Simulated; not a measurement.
# The substitutional impurity Si_Ga in GaN (P6_3mc) at charge −1

Wanted: the geometry of Si_Ga at charge −1 in GaN (P6_3mc), and the states that it brings. We take a cell of 72 host atoms with 1 Ga taken out and 1 Si put in.

Program: an electronic-structure code. Level of theory: plane-wave PAW DFT, r2SCAN; relaxation and single points of a defect supercell at fixed charge in a uniform background. Results are calculated unless marked as measured.

**1. Set-up**

The cell holds 72 atoms: 35 Ga, 36 N and 1 Si. Cell: a = 9.550 Å, b = 9.550 Å, c = 10.368 Å, α = 90.0°, β = 90.0°, γ = 120.0°. It derives from GaN (space group P6_3mc). Nearest the centre at fractional (0.444, 0.556, 0.500): Si34 at 0.00 Å, N11 at 1.95 Å, N43 at 1.95 Å, N35 at 1.95 Å, N40 at 1.95 Å, Ga9 at 3.18 Å, Ga13 at 3.18 Å, Ga41 at 3.18 Å. The cell carries charge −1.

Structure file:

```xyz
72
Lattice="9.5498 0.0000 0.0000 -4.7749 8.2704 0.0000 0.0000 0.0000 10.3677" Properties=species:S:1:pos:R:3 pbc="T T T"
Ga    1.5916    0.9189    2.5873
Ga    0.0000    1.8379    5.1792
N     1.5916    0.9189    4.5405
N     0.0000    1.8379    1.9486
Ga    1.5916    0.9189    7.7711
Ga    0.0000    1.8379   10.3630
N     1.5916    0.9189    9.7243
N     0.0000    1.8379    7.1324
Ga    0.0000    3.6757    2.5873
Ga   -1.5916    4.5947    5.1792
N     0.0000    3.6757    4.5405
N    -1.5916    4.5947    1.9486
Ga    0.0000    3.6757    7.7711
Ga   -1.5916    4.5947   10.3630
N     0.0000    3.6757    9.7243
N    -1.5916    4.5947    7.1324
Ga   -1.5916    6.4325    2.5873
Ga   -3.1833    7.3515    5.1792
N    -1.5916    6.4325    4.5405
N    -3.1833    7.3515    1.9486
Ga   -1.5916    6.4325    7.7711
Ga   -3.1833    7.3515   10.3630
N    -1.5916    6.4325    9.7243
N    -3.1833    7.3515    7.1324
Ga    4.7749    0.9189    2.5873
Ga    3.1833    1.8379    5.1792
N     4.7749    0.9189    4.5405
N     3.1833    1.8379    1.9486
Ga    4.7749    0.9189    7.7711
Ga    3.1833    1.8379   10.3630
N     4.7749    0.9189    9.7243
N     3.1833    1.8379    7.1324
Ga    3.1833    3.6757    2.5873
Si    1.5916    4.5947    5.1792
N     3.1833    3.6757    4.5405
N     1.5916    4.5947    1.9486
Ga    3.1833    3.6757    7.7711
Ga    1.5916    4.5947   10.3630
N     3.1833    3.6757    9.7243
N     1.5916    4.5947    7.1324
Ga    1.5916    6.4325    2.5873
Ga    0.0000    7.3515    5.1792
N     1.5916    6.4325    4.5405
N     0.0000    7.3515    1.9486
Ga    1.5916    6.4325    7.7711
Ga    0.0000    7.3515   10.3630
N     1.5916    6.4325    9.7243
N     0.0000    7.3515    7.1324
Ga    7.9582    0.9189    2.5873
Ga    6.3665    1.8379    5.1792
N     7.9582    0.9189    4.5405
N     6.3665    1.8379    1.9486
Ga    7.9582    0.9189    7.7711
Ga    6.3665    1.8379   10.3630
N     7.9582    0.9189    9.7243
N     6.3665    1.8379    7.1324
Ga    6.3665    3.6757    2.5873
Ga    4.7749    4.5947    5.1792
N     6.3665    3.6757    4.5405
N     4.7749    4.5947    1.9486
Ga    6.3665    3.6757    7.7711
Ga    4.7749    4.5947   10.3630
N     6.3665    3.6757    9.7243
N     4.7749    4.5947    7.1324
Ga    4.7749    6.4325    2.5873
Ga    3.1833    7.3515    5.1792
N     4.7749    6.4325    4.5405
N     3.1833    7.3515    1.9486
Ga    4.7749    6.4325    7.7711
Ga    3.1833    7.3515   10.3630
N     4.7749    6.4325    9.7243
N     3.1833    7.3515    7.1324
```

Known beforehand: the electronic dielectric constant, (5.83, 5.83, 6.02), and the static one, (10.10, 10.10, 11.19), computed on the host (DFPT, PBEsol, on the r2SCAN cell), and a cell off the functional's own equilibrium shifts the ionic part.

The cell's shortest repeat is 9.5 Å.

**2. Geometry, r2SCAN**

Each atom starts 0.05 Å or so off its site in a random direction: a symmetric start keeps its symmetry, and would miss off-centre moves and Jahn–Teller distortions. Forces are taken at one point at (¼, ¼, ¼). The cell holds 1 electron more than the neutral one, with a uniform background that keeps it neutral on the whole.

Contents of qm1.relax/input.yaml:

```yaml
crystal:
  lattice:
    - [9.54981763, 0.0, 0.0]
    - [-4.77490882, 8.27038467, 0.0]
    - [0.0, 0.0, 10.36766323]
  atoms:
    - { symbol: Ga, position: [0.22222222, 0.11111111, 0.24955312] }
    - { symbol: Ga, position: [0.11111111, 0.22222222, 0.49955312] }
    - { symbol: "N", position: [0.22222222, 0.11111111, 0.43794688] }
    - { symbol: "N", position: [0.11111111, 0.22222222, 0.18794688] }
    - { symbol: Ga, position: [0.22222222, 0.11111111, 0.74955312] }
    - { symbol: Ga, position: [0.11111111, 0.22222222, 0.99955312] }
    - { symbol: "N", position: [0.22222222, 0.11111111, 0.93794688] }
    - { symbol: "N", position: [0.11111111, 0.22222222, 0.68794688] }
    - { symbol: Ga, position: [0.22222222, 0.44444444, 0.24955312] }
    - { symbol: Ga, position: [0.11111111, 0.55555556, 0.49955312] }
    - { symbol: "N", position: [0.22222222, 0.44444444, 0.43794688] }
    - { symbol: "N", position: [0.11111111, 0.55555556, 0.18794688] }
    - { symbol: Ga, position: [0.22222222, 0.44444444, 0.74955312] }
    - { symbol: Ga, position: [0.11111111, 0.55555556, 0.99955312] }
    - { symbol: "N", position: [0.22222222, 0.44444444, 0.93794688] }
    - { symbol: "N", position: [0.11111111, 0.55555556, 0.68794688] }
    - { symbol: Ga, position: [0.22222222, 0.77777778, 0.24955312] }
    - { symbol: Ga, position: [0.11111111, 0.88888889, 0.49955312] }
    - { symbol: "N", position: [0.22222222, 0.77777778, 0.43794688] }
    - { symbol: "N", position: [0.11111111, 0.88888889, 0.18794688] }
    - { symbol: Ga, position: [0.22222222, 0.77777778, 0.74955312] }
    - { symbol: Ga, position: [0.11111111, 0.88888889, 0.99955312] }
    - { symbol: "N", position: [0.22222222, 0.77777778, 0.93794688] }
    - { symbol: "N", position: [0.11111111, 0.88888889, 0.68794688] }
    - { symbol: Ga, position: [0.55555556, 0.11111111, 0.24955312] }
    - { symbol: Ga, position: [0.44444444, 0.22222222, 0.49955312] }
    - { symbol: "N", position: [0.55555556, 0.11111111, 0.43794688] }
    - { symbol: "N", position: [0.44444444, 0.22222222, 0.18794688] }
    - { symbol: Ga, position: [0.55555556, 0.11111111, 0.74955312] }
    - { symbol: Ga, position: [0.44444444, 0.22222222, 0.99955312] }
    - { symbol: "N", position: [0.55555556, 0.11111111, 0.93794688] }
    - { symbol: "N", position: [0.44444444, 0.22222222, 0.68794688] }
    - { symbol: Ga, position: [0.55555556, 0.44444444, 0.24955312] }
    - { symbol: Si, position: [0.44444444, 0.55555556, 0.49955312] }
    - { symbol: "N", position: [0.55555556, 0.44444444, 0.43794688] }
    - { symbol: "N", position: [0.44444444, 0.55555556, 0.18794688] }
    - { symbol: Ga, position: [0.55555556, 0.44444444, 0.74955312] }
    - { symbol: Ga, position: [0.44444444, 0.55555556, 0.99955312] }
    - { symbol: "N", position: [0.55555556, 0.44444444, 0.93794688] }
    - { symbol: "N", position: [0.44444444, 0.55555556, 0.68794688] }
    - { symbol: Ga, position: [0.55555556, 0.77777778, 0.24955312] }
    - { symbol: Ga, position: [0.44444444, 0.88888889, 0.49955312] }
    - { symbol: "N", position: [0.55555556, 0.77777778, 0.43794688] }
    - { symbol: "N", position: [0.44444444, 0.88888889, 0.18794688] }
    - { symbol: Ga, position: [0.55555556, 0.77777778, 0.74955312] }
    - { symbol: Ga, position: [0.44444444, 0.88888889, 0.99955312] }
    - { symbol: "N", position: [0.55555556, 0.77777778, 0.93794688] }
    - { symbol: "N", position: [0.44444444, 0.88888889, 0.68794688] }
    - { symbol: Ga, position: [0.88888889, 0.11111111, 0.24955312] }
    - { symbol: Ga, position: [0.77777778, 0.22222222, 0.49955312] }
    - { symbol: "N", position: [0.88888889, 0.11111111, 0.43794688] }
    - { symbol: "N", position: [0.77777778, 0.22222222, 0.18794688] }
    - { symbol: Ga, position: [0.88888889, 0.11111111, 0.74955312] }
    - { symbol: Ga, position: [0.77777778, 0.22222222, 0.99955312] }
    - { symbol: "N", position: [0.88888889, 0.11111111, 0.93794688] }
    - { symbol: "N", position: [0.77777778, 0.22222222, 0.68794688] }
    - { symbol: Ga, position: [0.88888889, 0.44444444, 0.24955312] }
    - { symbol: Ga, position: [0.77777778, 0.55555556, 0.49955312] }
    - { symbol: "N", position: [0.88888889, 0.44444444, 0.43794688] }
    - { symbol: "N", position: [0.77777778, 0.55555556, 0.18794688] }
    - { symbol: Ga, position: [0.88888889, 0.44444444, 0.74955312] }
    - { symbol: Ga, position: [0.77777778, 0.55555556, 0.99955312] }
    - { symbol: "N", position: [0.88888889, 0.44444444, 0.93794688] }
    - { symbol: "N", position: [0.77777778, 0.55555556, 0.68794688] }
    - { symbol: Ga, position: [0.88888889, 0.77777778, 0.24955312] }
    - { symbol: Ga, position: [0.77777778, 0.88888889, 0.49955312] }
    - { symbol: "N", position: [0.88888889, 0.77777778, 0.43794688] }
    - { symbol: "N", position: [0.77777778, 0.88888889, 0.18794688] }
    - { symbol: Ga, position: [0.88888889, 0.77777778, 0.74955312] }
    - { symbol: Ga, position: [0.77777778, 0.88888889, 0.99955312] }
    - { symbol: "N", position: [0.88888889, 0.77777778, 0.93794688] }
    - { symbol: "N", position: [0.77777778, 0.88888889, 0.68794688] }
  host:
    repeats: [3, 3, 2]
    atoms:
      - { symbol: Ga, position: [0.66666667, 0.33333333, 0.49910624] }
      - { symbol: Ga, position: [0.33333333, 0.66666667, 0.99910624] }
      - { symbol: "N", position: [0.66666667, 0.33333333, 0.87589376] }
      - { symbol: "N", position: [0.33333333, 0.66666667, 0.37589376] }
total_charge: -1
basis:
  ecutwfc: 500
  xc_grid: 2
hamiltonian:
  xc: r2scan
  pseudopotentials: { kind: paw, paw: { folder: soft_1 } }
kpoints:
  mp_grid: { grid: [1, 1, 1], shift: [0.25, 0.25, 0.25] }
scf:
  occupations: { method: fixed }
  max_iter: 80
output:
  forces: true
  charged_corrections:
    epsilon: [5.83, 5.83, 6.02]
    static_epsilon: [10.1, 10.1, 11.19]
    defect_position: [0.444444, 0.555556, 0.499553]
relax:
  f_tol: 0.02
  max_steps: 80
  random_displacement: { amplitude: 0.05, seed: 8876 }
checkpoint:
  write: "../qm1.relax.run"
  compress: false
  write_wavefunctions: true
  write_every: 100000
```

Command:

```sh
> dft run input.yaml --threads 4 --pin off --max-ram 15073MiB --backend cpu --events-out ev --progress --plain --runs-dir out
```

Numbers of over 12 decimals in the logs are rounded to 6 here.

Log:

```text
[... repeated set-up lines and file paths are left out, and long positions are rounded to six places ...]
Engine: dft, aarch64-unknown-linux-gnu
Pseudopotentials: kind: paw
Pseudopotential: Ga, paw, valence charge 13, recommended cutoff 500 eV (meta_gga), soft_1/Ga.paw
Pseudopotential: N, paw, valence charge 5, recommended cutoff 500 eV (meta_gga), soft_1/N.paw
Pseudopotential: Si, paw, valence charge 4, recommended cutoff 500 eV (meta_gga), soft_1/Si.paw
Functional definition: r2SCAN
  parameter k0 = 0.174
  parameter k1 = 0.065
  parameter a1 = 4.9479
  exchange = r2scan_x(k0 = k0, k1 = k1, a1 = a1)
  correlation = r2scan_c
Crystal: 72 atoms, lattice volume = 818.845 Å³
Basis set: ecut = 500 eV, 20899 PW (Γ), exchange–correlation on 144×144×160 points (8 copies of the dense FFT grid, shifted against one another)
Bands: 392, of which v1, the nominal top of the filled ones, is band 320 counted from 1 (319 counted from 0)
Symmetry: 1 space group operations
k-points: 1
Non-local potential: Ga, projectors of the file, l = 0: 2, l = 1: 2, l = 2: 3, l = 3: 1
Non-local potential: N, projectors of the file, l = 0: 2, l = 1: 2, l = 2: 1
Non-local potential: Si, projectors of the file, l = 0: 2, l = 1: 2, l = 2: 1
PAW form: soft (Blöchl's): semilocal exchange-correlation on the pseudo side does not see the compensation charge
PAW frozen core: Ga, regenerated for the run's functional (the file was generated under x = pbe(κ = 0.804, μ = 0.219515), c = pbe(β = 0.066725))
PAW frozen core: N, regenerated for the run's functional (the file was generated under x = pbe(κ = 0.804, μ = 0.219515), c = pbe(β = 0.066725))
PAW frozen core: Si, regenerated for the run's functional (the file was generated under x = pbe(κ = 0.804, μ = 0.219515), c = pbe(β = 0.066725))
PAW one-centre angular grid: Ga, 590 points (default); XC on 160 Gauss nodes
PAW one-centre angular grid: N, 302 points (default); XC on 160 Gauss nodes
PAW one-centre angular grid: Si, 302 points (default); XC on 160 Gauss nodes
Initial density: superposition of atomic densities (chi_scale 0.1, normalization cell, long waves kept (reshape's long-wave potential 0.13 eV rms))
Initial wavefunctions: pseudopotential atomic-orbital guess
Functional: x = r2scan, c = r2scan; τ floored in thin density (d = 2e-4 eV/Å³)
SCF iter   1: F=—  HF=-147200.215898 eV  |F-HF|=—  |Δ(HF+E_count)|=         —  Δρ=1.11e-1  dr2=8.91e1  dr2_τ=1.04e1  ethr=3.10e-3  ⟨swp⟩=4.0  Hψ=1031  notcnv=0  defer=69
preconditioner: auto → Resta (q_TF=auto, 2.619 Å⁻¹)  ε∞=4.4  [insulator: Δε(μ)=0.821 eV  Ē_g=17.724 eV  n_scr=236 (ndim 8)  ℏωp=32.8 eV  f_vac=0.000  ε∞_Penn≈4.4]
SCF iter   2: F=—  HF=-147182.374937 eV  |F-HF|=—  |Δ(HF+E_count)|=    1.78e1  Δρ=4.95e-2  dr2=1.16e1  dr2_τ=1.36e0  ethr=3.10e-3  ⟨swp⟩=3.0  Hψ=754  notcnv=0  defer=70
SCF iter   3: F=—  HF=-147183.801875 eV  |F-HF|=—  |Δ(HF+E_count)|=    1.43e0  Δρ=1.78e-2  dr2=1.87e0  dr2_τ=1.25e-1  ethr=1.81e-3  ⟨swp⟩=3.0  Hψ=442  notcnv=0  defer=68
SCF iter   4: F=—  HF=-147183.759302 eV  |F-HF|=—  |Δ(HF+E_count)|=   4.26e-2  Δρ=3.10e-3  dr2=6.70e-2  dr2_τ=5.12e-3  ethr=2.92e-4  ⟨swp⟩=2.0  Hψ=437  notcnv=0  defer=69
SCF iter   5: F=—  HF=-147183.794347 eV  |F-HF|=—  |Δ(HF+E_count)|=   3.50e-2  Δρ=2.37e-3  dr2=2.53e-2  dr2_τ=1.02e-3  ethr=1.05e-5  ⟨swp⟩=3.0  Hψ=649  notcnv=0  defer=70
SCF iter   6: F=—  HF=-147183.779429 eV  |F-HF|=—  |Δ(HF+E_count)|=   1.49e-2  Δρ=3.29e-4  dr2=1.15e-3  dr2_τ=5.44e-5  ethr=3.95e-6  ⟨swp⟩=2.0  Hψ=647  notcnv=0  defer=70
SCF iter   7: F=—  HF=-147183.780004 eV  |F-HF|=—  |Δ(HF+E_count)|=   5.75e-4  Δρ=1.26e-4  dr2=1.16e-4  dr2_τ=1.55e-5  ethr=1.80e-7  ⟨swp⟩=2.0  Hψ=703  notcnv=0  defer=69
SCF iter   8: F=—  HF=-147183.780049 eV  |F-HF|=—  |Δ(HF+E_count)|=   4.56e-5  Δρ=5.85e-5  dr2=2.71e-5  dr2_τ=3.24e-6  ethr=1.82e-8  ⟨swp⟩=2.0  Hψ=645  notcnv=0  defer=69
SCF iter   9: F=-147183.780057 eV  HF=-147183.780057 eV  |F-HF|=1.02e-7  |Δ(HF+E_count)|=   7.74e-6  Δρ=1.52e-5  dr2=1.86e-6  dr2_τ=1.10e-7  ethr=1.56e-9  ⟨swp⟩=4.0  Hψ=1145  notcnv=0
SCF 1 converged in 9 iterations: F = -147183.780057 eV  dr2 = 1.86e-6
  greatest PAW one-centre occupation: 0.994 electrons in one spin orbital (limit 2), on the Ga atom at site 24 (counted from 0), in its partial waves of l = 2
relax step   1: F+E_penalty+E_count = -147183.78005714 eV  Δ(F+E_penalty+E_count) = +0.000e0 eV  max|allowed force component| = 2.872e0 eV/Å  Δτ_max = 0.0000 Å  (9 SCF iters, dr2 threshold 1.00e-5 eV, accepted)
[... the SCF cycles and remarks between the steps are left out from here to the last step ...]
relax step   2: F+E_penalty+E_count = -147185.54755250 eV  Δ(F+E_penalty+E_count) = -1.767e0 eV  max|allowed force component| = 2.049e0 eV/Å  Δτ_max = 0.0966 Å  (6 SCF iters, dr2 threshold 1.00e-4 eV, accepted)
relax step   3: F+E_penalty+E_count = -147186.35474360 eV  Δ(F+E_penalty+E_count) = -8.072e-1 eV  max|allowed force component| = 5.827e-1 eV/Å  Δτ_max = 0.0793 Å  (6 SCF iters, dr2 threshold 1.00e-4 eV, accepted)
relax step   4: F+E_penalty+E_count = -147186.38374218 eV  Δ(F+E_penalty+E_count) = -2.900e-2 eV  max|allowed force component| = 3.559e-1 eV/Å  Δτ_max = 0.0411 Å  (5 SCF iters, dr2 threshold 2.75e-5 eV, accepted)
relax step   5: F+E_penalty+E_count = -147186.39309124 eV  Δ(F+E_penalty+E_count) = -9.349e-3 eV  max|allowed force component| = 7.790e-2 eV/Å  Δτ_max = 0.0404 Å  (5 SCF iters, dr2 threshold 1.02e-5 eV, accepted)
SCF iter   1: F=—  HF=-147186.392924 eV  |F-HF|=—  |Δ(HF+E_count)|=         —  Δρ=4.41e-4  dr2=7.05e-4  dr2_τ=3.65e-3  ethr=1.10e-6  ⟨swp⟩=4.0  Hψ=884  notcnv=0  defer=70
SCF iter   2: F=—  HF=-147186.393406 eV  |F-HF|=—  |Δ(HF+E_count)|=   4.82e-4  Δρ=2.44e-4  dr2=2.25e-4  dr2_τ=3.75e-6  ethr=1.10e-7  ⟨swp⟩=2.0  Hψ=747  notcnv=0  defer=69
SCF iter   3: F=—  HF=-147186.393410 eV  |F-HF|=—  |Δ(HF+E_count)|=   3.68e-6  Δρ=3.86e-5  dr2=1.09e-5  dr2_τ=1.65e-6  ethr=3.52e-8  ⟨swp⟩=2.0  Hψ=645  notcnv=0  defer=67
SCF iter   4: F=—  HF=-147186.393906 eV  |F-HF|=—  |Δ(HF+E_count)|=   4.96e-4  Δρ=1.94e-5  dr2=2.28e-6  dr2_τ=4.22e-7  ethr=1.71e-9  ⟨swp⟩=2.0  Hψ=645  notcnv=0  defer=67
SCF iter   5: F=—  HF=-147186.393906 eV  |F-HF|=—  |Δ(HF+E_count)|=   2.59e-8  Δρ=6.08e-6  dr2=1.97e-7  dr2_τ=1.32e-8  ethr=3.56e-10  ⟨swp⟩=2.0  Hψ=645  notcnv=0  defer=67
SCF iter   6: F=-147186.393906 eV  HF=-147186.393906 eV  |F-HF|=2.86e-8  |Δ(HF+E_count)|=   1.34e-7  Δρ=1.93e-6  dr2=2.28e-8  dr2_τ=1.57e-9  ethr=1.56e-11  ⟨swp⟩=4.0  Hψ=1320  notcnv=0
SCF 6 converged in 6 iterations: F = -147186.393906 eV  dr2 = 2.28e-8
relax step   6: F+E_penalty+E_count = -147186.39390576 eV  Δ(F+E_penalty+E_count) = -8.145e-4 eV  max|allowed force component| = 3.703e-3 eV/Å  Δτ_max = 0.0076 Å  (6 SCF iters, accepted)
NSCF: frozen V_eff on 1 k-points
the band table was solved once a step of the walk had ended and its energy, with any forces and stress, was formed, with the checks that follow a solve (1500 applications of the Hamiltonian). They found nothing against the state; [...]
iter 1 solved again at ethr=3.58e-12 eV; its pass at ethr=3.10e-3 eV (dr2=2.29e-8 eV) is discarded
SCF iter   1: F=—  HF=-147186.393906 eV  |F-HF|=—  |Δ(HF+E_count)|=         —  Δρ=1.93e-6  dr2=2.28e-8  dr2_τ=1.56e-9  ethr=3.58e-12  ⟨swp⟩=3.0  Hψ=1421  notcnv=0
SCF iter   2: F=-147186.393906 eV  HF=-147186.393906 eV  |F-HF|=3.14e-9  |Δ(HF+E_count)|=   7.71e-9  Δρ=7.95e-7  dr2=4.14e-9  dr2_τ=3.67e-10  ethr=3.57e-12  ⟨swp⟩=3.0  Hψ=1036  notcnv=0
SCF 7 converged in 2 iterations: F = -147186.393906 eV  dr2 = 4.14e-9
NSCF: frozen V_eff on 1 k-points
the band table was solved once a step of the walk had ended and its energy, with any forces and stress, was formed, with the checks that follow a solve (1122 applications of the Hamiltonian). They found nothing against the state; [...]
SCF converged after 2 iterations
Free energy (F): -147186.393906 eV
Harris-Foulkes:  -147186.393906 eV  (|F-HF|=3.14e-9)
Internal energy: -147186.393906 eV  (E = F + TS)
E sigma→0 (E₀):  -147186.393906 eV
Fermi energy:    13.182583 eV
--- Per-component energies (eV) ---
  E_band       = -526.723170
  E_kinetic    = 8609.829506
  E_local      = -50365.285922  (includes V_loc(G=0)·N_el)
  E_nonlocal   = -1803.183016
  E_hartree    = 31821.263362
  E_xc         = -4182.295558
  E_vxc        = -5058.487533  (∫ρ·V_xc dr)
  E_paw        = -75587.659670  (= ΣΔE_a)
  E_vpaw       = -15828.075518  (= ΣTr[D̂ρ^β])
  E_aug_tail   = 0.000820  (compensation charges beyond the density's cutoff)
  E_vtau       = 275.951008  (kinetic-family band-sum trace: ∫τ·v_τ [+ j·A + Jᵃ·Aᵃ] dr)
  E_ewald      = -55655.065375
  E_core_change = -23.998053  (= ΣΔE_core)
  E_smearing   = -0.000000  (= −TS)
  E_closure    = 0.000000  (closes the sum)
  E_deformation_potential = -18.031614  (in the stress; not in F)
  Σ components = -147186.393906   (vs F -147186.393906, Δ=0.00e0)
--- Forces (eV/Å), atoms counted from 1 ---
  atom   1  Ga     0.00078184     0.00017153     0.00014094
  atom   2  Ga     0.00368754     0.00148671     0.00121756
  [... 6 atoms left out ...]
  atom   9  Ga     0.00177069    -0.00050902     0.00015503
  [... 1 atom left out ...]
  atom  11  N     -0.00062885     0.00044697     0.00239590
  [... 1 atom left out ...]
  atom  13  Ga     0.00131066     0.00105356    -0.00055980
  [... 19 atoms left out ...]
  atom  33  Ga     0.00173934    -0.00072088    -0.00185173
  atom  34  Si     0.00090277    -0.00018471     0.00060909
  atom  35  N      0.00131594    -0.00080015     0.00038564
  [... 4 atoms left out ...]
  atom  40  N     -0.00191292     0.00013698    -0.00159356
  atom  41  Ga     0.00136784    -0.00078597    -0.00043825
  [... 1 atom left out ...]
  atom  43  N     -0.00137077     0.00043979     0.00166541
  [... 1 atom left out ...]
  atom  45  Ga     0.00103829    -0.00025992    -0.00088461
  [... 27 atoms left out ...]
  max |Σ_I F_I| component: 3.57e-3 eV/Å
--- Charged-cell corrections in eV (Makov–Payne, q = -1.000 e, ε = [10.100, 10.100, 11.190]) ---
  F (periodic)     = -147186.393906  (uncorrected; the corrections below are reported, never added to it)
  E_corr1          = +0.209877  (monopole, q²α_M/2ε̄L, of the cell on which ε is isotropic)
  F Makov-Payne    = -147186.184029  (F + E_corr1; no measured alignment; for a localised charge, not one spread in a band: unchecked)
  no potential alignment in this run, which stands beside a crystal: run the host's input off dft write-host-input, and read the two finished runs by dft place-levels (neither reads a slab, a wire or a sheet, whose cell leaves a vacuum)
--- Band table (eV) ---
  k-point 0: bands = ["-7.5806", "-7.0633", "-6.9189", "-6.8875", [... 384 left out ...] "18.5300", "18.6719", "18.7360", "18.8293"]
--- Relaxed structure (6 steps of the walk, 6 accepted, 0 SCFs on fresh bases) ---
  F+E_penalty+E_count = -147186.39390576 eV   max|allowed force component| = 3.703e-3 eV/Å
  atoms:
    - { symbol: Ga, position: [0.221971, 0.111758, 0.249854] }
    - { symbol: Ga, position: [0.111917, 0.222257, 0.500598] }
    [... 6 atoms left out ...]
    - { symbol: Ga, position: [0.224241, 0.446295, 0.249725] }
    [... 1 atom left out ...]
    - { symbol: N, position: [0.241136, 0.454661, 0.443197] }
    [... 1 atom left out ...]
    - { symbol: Ga, position: [0.221157, 0.444589, 0.747708] }
    [... 19 atoms left out ...]
    - { symbol: Ga, position: [0.554230, 0.446138, 0.249783] }
    - { symbol: Si, position: [0.444336, 0.556019, 0.499928] }
    - { symbol: N, position: [0.546418, 0.454213, 0.443461] }
    [... 4 atoms left out ...]
    - { symbol: N, position: [0.444198, 0.556336, 0.672156] }
    - { symbol: Ga, position: [0.554131, 0.776319, 0.249735] }
    [... 1 atom left out ...]
    - { symbol: N, position: [0.545726, 0.759184, 0.443283] }
    [... 1 atom left out ...]
    - { symbol: Ga, position: [0.555649, 0.779078, 0.747718] }
    [... 27 atoms left out ...]
```

The job ended after 2.6 min (4 threads of Arm Neoverse V2, shared host; peak memory 2.8 GiB; 10 min of CPU time).

[end of part 1 of 2]

[Logs are printed without paths, hosts, clocks, repeated set-up lines and the standing remarks that a program may print on its own settings, such as how far it seeks lower states.]

[Hosts, paths, dates, database ids (printed as entryN), source tags and the programs' standing remarks are cut or masked in the printed files.]

[A defect's name tells the site on which it was built; relaxed atoms can leave that site.]

[For some hosts the program warned that the k-mesh of the response run may be too coarse for force constants and the static dielectric constant; such warnings are not shown here.]
